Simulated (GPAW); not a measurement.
Two runs on SnF4 (I4/mmm).

The structure is tetragonal, space group I4/mmm (No. 139). Conventional cell: a = 4.050 Å, b = 4.050 Å, c = 7.930 Å, α = 90.00°, β = 90.00°, γ = 90.00°. Sn has 6 F at 1.88 to 2.03 Å nearest. Nearest to F lie 1 Sn at 1.88 Å. Nearest to F lie 2 Sn at 2.03 Å. Farther neighbours and most contacts between anions are not listed.

```xyz
5
Lattice="-2.0250 2.0250 3.9650 2.0250 -2.0250 3.9650 2.0250 2.0250 -3.9650" Properties=species:S:1:pos:R:3 pbc="T T T"
Sn    0.0000    0.0000    0.0000
F     0.0000    0.0000    1.8794
F     0.0000    0.0000    6.0506
F     0.0000    2.0250    0.0000
F     2.0250    0.0000    0.0000
```

The cell and positions come from the Crystallography Open Database and are kept as given unless a step says otherwise.

The first (GPAW, G0W0 on LDA, PAW, 4×4×4 mesh, 101 bands, screening to 78 eV, Godby-Needs plasmon pole) moved the gap on the mesh from 3.32 eV to 7.27 eV.

What gap does the second give (GPAW, G0W0 on LDA, PAW, 4×4×4 mesh, 101 bands, screening to 78 eV, full frequency, Hilbert transform)?

7.15 eV, that is −0.12 eV from the first. The treatment of frequency matters here.

These stock PAW sets were not made for GW.

In the G0W0 run levels were corrected at 2 k points alone, so a gap called «on the mesh» is the least over those, and an edge elsewhere would be missed.

Wall times in the study that this comes from, which may hold more runs than are used here (GPAW, LDA, SnF4, 5 atoms, cutoff 600 eV), all on 4 MPI ranks of Arm Neoverse V1, shared host:

| run | k-mesh | bands | screening cutoff | frequencies | wall time |
| --- | --- | --- | --- | --- | --- |
| SCF | 8×8×8 | – | – | – | 26 s |
| states at fixed density | 4×4×4 | 228 | – | – | 49 s |
| G0W0 | 4×4×4 | 101 | 78 eV | plasmon pole | 84 s |
| G0W0 | 4×4×4 | 101 | 78 eV | full frequency | 1.8 min |

Each time is that of one step. Some steps read the files of earlier runs, which need not all be listed here.

[Paths, hosts, dates, memory and timing lines, banners, echoed tables and standing remarks are left out of the program output.]

[Logs are printed without paths, hosts, clocks, repeated set-up lines and the standing remarks that a program may print on its own settings, such as how far it seeks lower states.]

[Runs of the session that timed out or met a known fault of the program may be left out.]

[Hosts, paths, dates, database ids (printed as entryN), source tags and the programs' standing remarks are cut or masked in the printed files.]
